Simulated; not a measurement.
## Charge state −1 of V_H in AlH3 (Fd-3m)

How does the lattice of AlH3 (Fd-3m) respond to V_H at charge −1, and which states lie at the filling edge? The model is a cell of 128 host atoms with 1 H taken out.

Main program and level: unnamed code; plane-wave PAW DFT, PBEsol and r2SCAN; relaxation and single points of a defect supercell at fixed charge in a uniform background.

Most raw output is cut from this account.

## Step 1: Set-up

The cell holds 127 atoms: 32 Al and 95 H. Its edges and angles: a = 12.758 Å, b = 12.758 Å, c = 12.758 Å, α = 60.0°, β = 60.0°, γ = 60.0°. It derives from AlH3 (space group Fd-3m). Nearest the centre at fractional (0.348, 0.348, 0.652): Al19 at 1.72 Å, Al20 at 1.72 Å, H13 at 2.36 Å, H15 at 2.36 Å, H31 at 2.36 Å, H29 at 2.36 Å, H22 at 2.51 Å, H24 at 2.51 Å. The cell carries charge −1.

Known beforehand: the electronic dielectric constant, 3.61, and the static one, 7.73, computed on the host (DFPT, PBEsol).

The cell's shortest repeat is 12.8 Å.

## Step 2: Relaxing the atoms, PBEsol

Each atom starts 0.03 Å or so off its site in a random direction: a symmetric start keeps its symmetry, and would miss off-centre moves and Jahn–Teller distortions. Forces are taken at the zone centre alone. The cell holds 1 electron more than the neutral one, with a uniform background that keeps it neutral on the whole.

File qm1.relax/input.yaml:

```yaml
crystal:
  lattice:
    - [0.0, 4.51051379, 4.51051379]
    - [4.51051379, 0.0, 4.51051379]
    - [4.51051379, 4.51051379, 0.0]
  atoms:
    - { symbol: Al, position: [0.125, 0.625, 0.625] }
    - { symbol: Al, position: [0.625, 0.125, 0.625] }
    - { symbol: Al, position: [0.625, 0.625, 0.125] }
    - { symbol: Al, position: [0.625, 0.625, 0.625] }
    - { symbol: H, position: [0.30329928, 0.30329928, 0.69670072] }
    - { symbol: H, position: [0.69670072, 0.69670072, 0.30329928] }
    - { symbol: H, position: [0.30329928, 0.69670072, 0.30329928] }
    - { symbol: H, position: [0.69670072, 0.30329928, 0.69670072] }
    - { symbol: H, position: [0.69670072, 0.30329928, 0.30329928] }
    - { symbol: H, position: [0.30329928, 0.69670072, 0.69670072] }
    - { symbol: H, position: [0.94670072, 0.94670072, 0.55329928] }
    - { symbol: H, position: [0.55329928, 0.55329928, 0.94670072] }
    - { symbol: H, position: [0.94670072, 0.55329928, 0.94670072] }
    - { symbol: H, position: [0.55329928, 0.94670072, 0.55329928] }
    - { symbol: H, position: [0.55329928, 0.94670072, 0.94670072] }
    - { symbol: H, position: [0.94670072, 0.55329928, 0.55329928] }
  supercell: [2, 2, 2]
  defects: [{ vacancy: 21 }]
total_charge: -1
basis:
  ecutwfc: 420
  xc_grid: 2
hamiltonian:
  xc: pbesol
kpoints:
  mp_grid: { grid: [1, 1, 1] }
scf:
  occupations: { method: fixed }
  max_iter: 60
output:
  forces: true
  charged_corrections: { epsilon: 3.61, static_epsilon: 7.73 }
relax:
  f_tol: 0.02
  max_steps: 80
  random_displacement: { amplitude: 0.03, seed: 9342 }
checkpoint:
  write: "../qm1.relax.run"
  compress: false
  write_wavefunctions: true
  write_every: 100000
```

Launch:

```bash
dft run input.yaml --threads 4 --pin off --max-ram 6594MiB --backend cpu --events-out ev --progress --plain --runs-dir out
```

Wall time 35 s (4 threads of Arm Neoverse V2, shared host); peak memory 1.4 GiB.

Relaxation path:

```
step  energy less that of the first step (eV)  largest force component (eV/Å)
   1                                   0.0000                          1.3059
   2                                  -1.0485                          0.8184
   3                                  -1.2163                          0.9809
   4                                  -1.3429                          0.1184
   5                                  -1.3443                          0.0596
   6                                  -1.3485                          0.0365
   7                                  -1.3494                          0.0049
```

The atoms that moved most (Å, from the sites as typed, ahead of the random displacement):

```
atom      dx      dy      dz  length
Al19   0.197   0.197   0.061   0.286
Al20  -0.197  -0.196   0.061   0.285
 H12   0.082   0.082   0.148   0.188
 H27  -0.081  -0.082   0.147   0.187
 H23   0.023   0.065  -0.080   0.105
 H25   0.064   0.023  -0.080   0.105
 H22  -0.023  -0.064  -0.080   0.105
 H24  -0.064  -0.022  -0.080   0.104
```

The largest force component ends at 0.0049 eV/Å, within the tolerance of 0.02 eV/Å. The energy fell by 1.35 eV, counted from the randomly displaced start.

The atoms nearest to the centre after the run:

```
atom  distance (Å)
Al19         1.441
Al20         1.441
 H13         2.314
 H31         2.315
 H15         2.315
 H29         2.315
 H24         2.612
 H23         2.612
 H25         2.613
 H22         2.613
```

## Step 3: Single point on the relaxed structure

The relaxed structure is kept and the sampling changed to a 2×2×2 shifted mesh. This run also reports how far each state near the gap is spread.

The sampling is now a 2×2×2 shifted mesh.

File qm1.point/input.yaml:

```yaml
crystal:
  checkpoint: "../qm1.relax.run"
  host: checkpoint
total_charge: -1
basis:
  ecutwfc: 420
  xc_grid: 2
hamiltonian:
  xc: pbesol
kpoints:
  mp_grid: { grid: [2, 2, 2], shift: [0.5, 0.5, 0.5] }
scf:
  occupations: { method: fermi_dirac, width: 0.01 }
  max_iter: 60
output:
  forces: true
  eigenvalues: true
  charged_corrections:
    epsilon: 3.61
    static_epsilon: 7.73
    defect_position: [0.347455, 0.347455, 0.652545]
  eigenstates: { localisation: true }
  populations: true
  band_densities: [{ bands: [v1, v1] }, { bands: [c1, c1] }]
  write_density: true
  write_potential: true
  volumetric_format: npy
checkpoint:
  read: "../qm1.relax.run"
  write: "../qm1.point.run"
  compress: false
  write_wavefunctions: false
  write_every: 100000
```

Elapsed: 83 s, on 4 threads; peak memory 5.5 GiB.

Under PBEsol at a 2×2×2 shifted mesh the largest force component on this structure is 0.06 eV/Å.

From eigenstates.tsv, first k-point; energies on the run's zero. The participation number counts the atoms that a state is spread over, of 127; bands count from 0.

```
spin  band  energy (eV)  occupation  participation  largest share on  share
both    90       -1.127        2.00           75.8               H61   0.03
both    91       -1.045        2.00           51.5               H23   0.05
both    92       -0.962        2.00           37.2               H27   0.09
both    93       -0.390        2.00           72.8                H6   0.04
both    94       -0.236        2.00           74.1               H23   0.02
both    95        1.035        2.00           11.1              Al19   0.20
both    96        2.933        0.00           94.1               Al4   0.03
both    97        2.942        0.00           83.2              Al67   0.03
both    98        2.981        0.00           76.2              Al99   0.04
both    99        2.999        0.00           77.8              Al50   0.03
both   100        3.020        0.00           86.4              Al97   0.03
```

Under PBEsol at the first k-point of a 2×2×2 shifted mesh, the highest filled state is spread over 11 of 127 atoms, and the lowest empty one, 1.90 eV above it, is spread over 94 of 127 atoms.

Valence electrons by atom (Löwdin), nearest atoms first, with the excess over far atoms of the same element, which can also hold differences between inequivalent host sites (the log counts sites from 0):

```
atom  distance from the centre (Å)  electrons  excess
Al19                          1.44      2.610   0.289
Al20                          1.44      2.610   0.289
 H13                          2.31      1.201  -0.005
 H31                          2.31      1.201  -0.005
 H15                          2.31      1.201  -0.005
 H29                          2.31      1.201  -0.005
 H24                          2.61      1.183  -0.023
 H23                          2.61      1.183  -0.023
```

Smooth density of the highest filled band in the ac plane at fractional y = 0.348, through the centre, with atoms of Al and H within 0.45 Å of it.

Values in Å⁻³, 13 rows by 16 columns, each cell a mean:
```
0.00 0.01 0.00 0.00 0.00 0.00 0.00 0.00 0.00 0.00 0.00 0.00 0.00 0.00 0.00 0.00
0.01 0.03 0.04 0.00 0.00 0.00 0.00 0.00 0.00 0.00 0.00 0.00 0.00 0.00 0.00 0.00
0.00 0.01 0.01 0.01 0.01 0.00 0.00 0.01 0.00 0.00 0.00 0.00 0.00 0.00 0.00 0.00
0.01 0.02 0.01 0.03 0.12 0.10 0.03 0.00 0.00 0.00 0.00 0.00 0.00 0.00 0.00 0.00
0.00 0.02 0.05 0.01 0.11 0.19 0.08 0.01 0.00 0.00 0.00 0.00 0.00 0.00 0.00 0.00
0.00 0.00 0.01 0.00 0.01 0.05 0.05 0.01 0.00 0.00 0.00 0.00 0.00 0.00 0.00 0.00
0.00 0.00 0.00 0.00 0.00 0.00 0.00 0.00 0.00 0.00 0.00 0.00 0.00 0.00 0.00 0.00
0.00 0.00 0.00 0.00 0.00 0.00 0.00 0.01 0.00 0.00 0.00 0.00 0.00 0.00 0.00 0.00
0.00 0.00 0.00 0.00 0.00 0.00 0.00 0.00 0.00 0.00 0.00 0.00 0.00 0.00 0.00 0.00
0.00 0.00 0.00 0.00 0.00 0.00 0.00 0.00 0.00 0.00 0.00 0.00 0.00 0.00 0.00 0.00
0.00 0.00 0.00 0.00 0.00 0.00 0.00 0.00 0.00 0.00 0.00 0.00 0.00 0.00 0.00 0.00
0.00 0.00 0.00 0.00 0.00 0.00 0.00 0.00 0.00 0.00 0.00 0.00 0.00 0.00 0.00 0.00
0.00 0.00 0.00 0.00 0.00 0.00 0.00 0.00 0.00 0.00 0.00 0.00 0.00 0.00 0.00 0.00
```
Columns run along a (12.8 Å), rows up along c (12.8 Å). Atoms in or near the plane, at fractional coordinates: Al at (0.06, 0.31), Al at (0.31, 0.06), Al at (0.31, 0.32), H at (0.34, 0.16), H at (0.15, 0.15), H at (0.15, 0.35), Al at (0.06, 0.81), Al at (0.32, 0.58), Al at (0.32, 0.79), H at (0.14, 0.65), H at (0.14, 0.86), Al at (0.56, 0.32), Al at (0.81, 0.06), Al at (0.81, 0.31) and more.

Smooth density of the lowest empty band in the ac plane at fractional y = 0.348, through the centre, with atoms of Al and H within 0.45 Å of it.

Ten steps, logarithmic in the rise over the least value, from '0' (0.05 × 1e-3 Å⁻³) to '9' (9.65 × 1e-3 Å⁻³), each cell a mean:
```
322101122456787521222233444678887522
554433455543343235655445666655554345
776676567776421357887656678876432357
777778777777643356788877778776643356
665566666655542245666776567766665345
666654445644333346777887556888887645
567765224554334456788987534689998765
445665323444333344567887423457887754
333345455554211123345565457877665544
211002467755421011223321479999974222
111001467875543211122211478999998520
111111246787654222222222247899999631
443323333566653234433334433578888633
776544566533321145655445666545665456
888777778876421256777667778876533468
888888888877753356777778877777654467
766777678877775457777887666666776457
887776557899887546899987544677888666
788886434689998644789997532468998766
567776334457887642467886445545788765
444555567877665432124444678987656554
222223689999975311001103699999974223
111112478988998520000002589999997411
110000146888898630000111257998998520
```
Columns run along a (12.8 Å), rows up along c (12.8 Å). Atoms in or near the plane, at fractional coordinates: Al at (0.06, 0.31), Al at (0.31, 0.06), Al at (0.31, 0.32), H at (0.34, 0.16), H at (0.15, 0.15), H at (0.15, 0.35), Al at (0.06, 0.81), Al at (0.32, 0.58), Al at (0.32, 0.79), H at (0.14, 0.65), H at (0.14, 0.86), Al at (0.56, 0.32), Al at (0.81, 0.06), Al at (0.81, 0.31) and more.

Electrostatic potential energy in the ac plane at fractional y = 0.348, through the centre, with atoms of Al and H within 0.45 Å of it. With pseudopotentials it is smooth inside the atoms' cores, unlike the true potential.

Values in eV, 13 rows by 16 columns, each cell a mean:
```
  5   5   5   4   0  -5   0   3   4   5   5   3   0  -4   0   3
 -8  -4 -10   0  -3   2   3  -3  -8  -2  -8  -4  -9  -2   3  -2
-14 -14  -5  -4 -15 -12   0  -3 -14 -14  -7  -4 -14 -14  -1  -2
 -2  -9  -2   2  -6 -12  -3   3  -3  -9  -2   3  -2 -10  -1   3
  5   2 -13  -3  -8  -2   3   5   5   3 -12  -3  -4 -13  -1   5
  6   6   4  -1 -14 -13  -1   5   6   5   4  -4 -15 -12   0   5
  5   5   5   4  -2  -8  -2   4   5   5   5   3  -6 -13  -3   4
  1   3   1   1  -1   2   3   1   0   3   2   1   0   1   2   1
-15 -10 -13  -7 -15 -10   1  -5 -15 -10 -13  -7 -15  -9   1  -4
-10 -15  -3   1  -9 -14  -3   1 -10 -14  -2   1 -10 -15  -3   1
  3  -1  -9   2   1 -11   1   4   4   0 -10   2   1 -10   0   4
  5   5  -4  -6 -12 -10   1   5   5   5  -3  -6 -12 -10  -1   5
  6   6   5   0 -13 -15  -1   5   5   5   5   0 -13 -15  -1   5
```
Columns run along a (12.8 Å; values clipped at the 3rd and 97th percentile), rows up along c (12.8 Å). Atoms in or near the plane, at fractional coordinates: Al at (0.06, 0.31), Al at (0.31, 0.06), Al at (0.31, 0.32), H at (0.34, 0.16), H at (0.15, 0.15), H at (0.15, 0.35), Al at (0.06, 0.81), Al at (0.32, 0.58), Al at (0.32, 0.79), H at (0.14, 0.65), H at (0.14, 0.86), Al at (0.56, 0.32), Al at (0.81, 0.06), Al at (0.81, 0.31) and more.

## Step 4: Single point, r2SCAN

r2SCAN on the same structure is run to see how far the result rests on the functional, though not on the errors that semilocal functionals share; the sampling changes too, to the zone centre alone, so differences hold both changes. This run also reports how far each state near the gap is spread.

The sampling is now the zone centre alone.

qm1.r2scan/input.yaml, as its differences from qm1.point/input.yaml of step 3:

```diff
@@ -5,8 +5,8 @@
 basis:
-  ecutwfc: 420
+  ecutwfc: 500
   xc_grid: 2
 hamiltonian:
-  xc: pbesol
+  xc: r2scan
 kpoints:
-  mp_grid: { grid: [2, 2, 2], shift: [0.5, 0.5, 0.5] }
+  mp_grid: { grid: [1, 1, 1] }
 scf:
@@ -28,4 +28,3 @@
 checkpoint:
-  read: "../qm1.relax.run"
-  write: "../qm1.point.run"
+  write: "../qm1.r2scan.run"
   compress: false
```

Wall time 22 s (4 threads); peak memory 2.1 GiB; 86 s of CPU time.

Under r2SCAN at the zone centre alone the largest force component on this structure is 0.14 eV/Å, so it isn't at rest in these settings.

Under r2SCAN at the zone centre alone, the highest filled state is spread over 9 of 127 atoms, and the lowest empty one, 2.15 eV above it, is spread over 83 of 127 atoms.

Smooth density of the highest filled band in the ac plane at fractional y = 0.348, through the centre, with atoms of Al and H within 0.45 Å of it.

Values in Å⁻³, 13 rows by 16 columns, each cell a mean:
```
0.00 0.01 0.00 0.00 0.00 0.00 0.00 0.00 0.00 0.00 0.00 0.00 0.00 0.00 0.00 0.00
0.00 0.03 0.05 0.00 0.00 0.00 0.00 0.00 0.00 0.00 0.00 0.00 0.00 0.00 0.00 0.00
0.00 0.01 0.01 0.01 0.01 0.00 0.00 0.01 0.00 0.00 0.00 0.00 0.00 0.00 0.00 0.00
0.01 0.02 0.01 0.03 0.14 0.11 0.03 0.00 0.00 0.00 0.00 0.00 0.00 0.00 0.00 0.00
0.00 0.02 0.05 0.01 0.13 0.21 0.09 0.01 0.00 0.00 0.00 0.00 0.00 0.00 0.00 0.00
0.00 0.00 0.01 0.00 0.01 0.05 0.06 0.01 0.00 0.00 0.00 0.00 0.00 0.00 0.00 0.00
0.00 0.00 0.00 0.00 0.00 0.00 0.00 0.00 0.00 0.00 0.00 0.00 0.00 0.00 0.00 0.00
0.00 0.00 0.00 0.00 0.00 0.00 0.00 0.01 0.00 0.00 0.00 0.00 0.00 0.00 0.00 0.00
0.00 0.00 0.00 0.00 0.00 0.00 0.00 0.00 0.00 0.00 0.00 0.00 0.00 0.00 0.00 0.00
0.00 0.00 0.00 0.00 0.00 0.00 0.00 0.00 0.00 0.00 0.00 0.00 0.00 0.00 0.00 0.00
0.00 0.00 0.00 0.00 0.00 0.00 0.00 0.00 0.00 0.00 0.00 0.00 0.00 0.00 0.00 0.00
0.00 0.00 0.00 0.00 0.00 0.00 0.00 0.00 0.00 0.00 0.00 0.00 0.00 0.00 0.00 0.00
0.00 0.00 0.00 0.00 0.00 0.00 0.00 0.00 0.00 0.00 0.00 0.00 0.00 0.00 0.00 0.00
```
Columns run along a (12.8 Å), rows up along c (12.8 Å). Atoms in or near the plane, at fractional coordinates: Al at (0.06, 0.31), Al at (0.31, 0.06), Al at (0.31, 0.32), H at (0.34, 0.16), H at (0.15, 0.15), H at (0.15, 0.35), Al at (0.06, 0.81), Al at (0.32, 0.58), Al at (0.32, 0.79), H at (0.14, 0.65), H at (0.14, 0.86), Al at (0.56, 0.32), Al at (0.81, 0.06), Al at (0.81, 0.31) and more.

From the caveats of place-levels on the PBEsol run of this state at a 2×2×2 shifted mesh, each cut to its opening words:

- charge −1: how wide its charge is, is not read beside other atoms or cores, and a band state would take no correction

## Step 5: Results

```json
{
  "charge": "−1",
  "total moment": "none, the run has no spin polarisation",
  "energy gained in the first finished relaxation of this state as set up": "1.35 eV, from the randomly displaced start",
  "largest displacement from the ideal sites (PBEsol)": "0.29 Å",
  "atoms nearest to the centre (PBEsol)": "Al 1.44, Al 1.44, H 2.31, H 2.31, H 2.31, H 2.31 Å",
  "correction by place-levels, image charge and alignment (PBEsol)": "0.22 eV",
  "highest filled state at the first k-point (PBEsol, 2×2×2 shifted mesh)": "spread over 11 of 127 atoms",
  "lowest empty state at the first k-point (PBEsol, 2×2×2 shifted mesh)": "1.90 eV above it, spread over 94 of 127 atoms",
  "highest filled state at the first k-point (r2SCAN, zone centre alone)": "spread over 9 of 127 atoms",
  "lowest empty state at the first k-point (r2SCAN, zone centre alone)": "2.15 eV above it, spread over 83 of 127 atoms"
}
```

What this shows: At charge −1 the cell relaxes by 1.35 eV from its start (a figure that depends in part on that start) in its first finished relaxation; after the last one (PBEsol) atoms stand up to 0.29 Å from the ideal sites; at the first k-point (PBEsol, 2×2×2 shifted mesh) the highest filled state is spread over 11 of 127 atoms and the lowest empty one lies 1.90 eV above it. place-levels (PBEsol) holds charge −1 at 0 μB, and puts (0/−1) at 1.77 eV above the valence top, with a gap of 2.94 eV. The energy fell by 1.349 eV from the randomly displaced start; against the sites as typed, Al19 ends farthest off, by 0.29 Å. What this leaves open (PBEsol results): PBEsol makes the gap too small and tends to spread out bound carriers.

[Logs are printed without paths, hosts, clocks, repeated set-up lines and the standing remarks that a program may print on its own settings, such as how far it seeks lower states.]

[Hosts, paths, dates, database ids (printed as entryN), source tags and the programs' standing remarks are cut or masked in the printed files.]

[A defect's name tells the site on which it was built; relaxed atoms can leave that site.]

[For some hosts the program warned that the k-mesh of the response run may be too coarse for force constants and the static dielectric constant; such warnings are not shown here.]
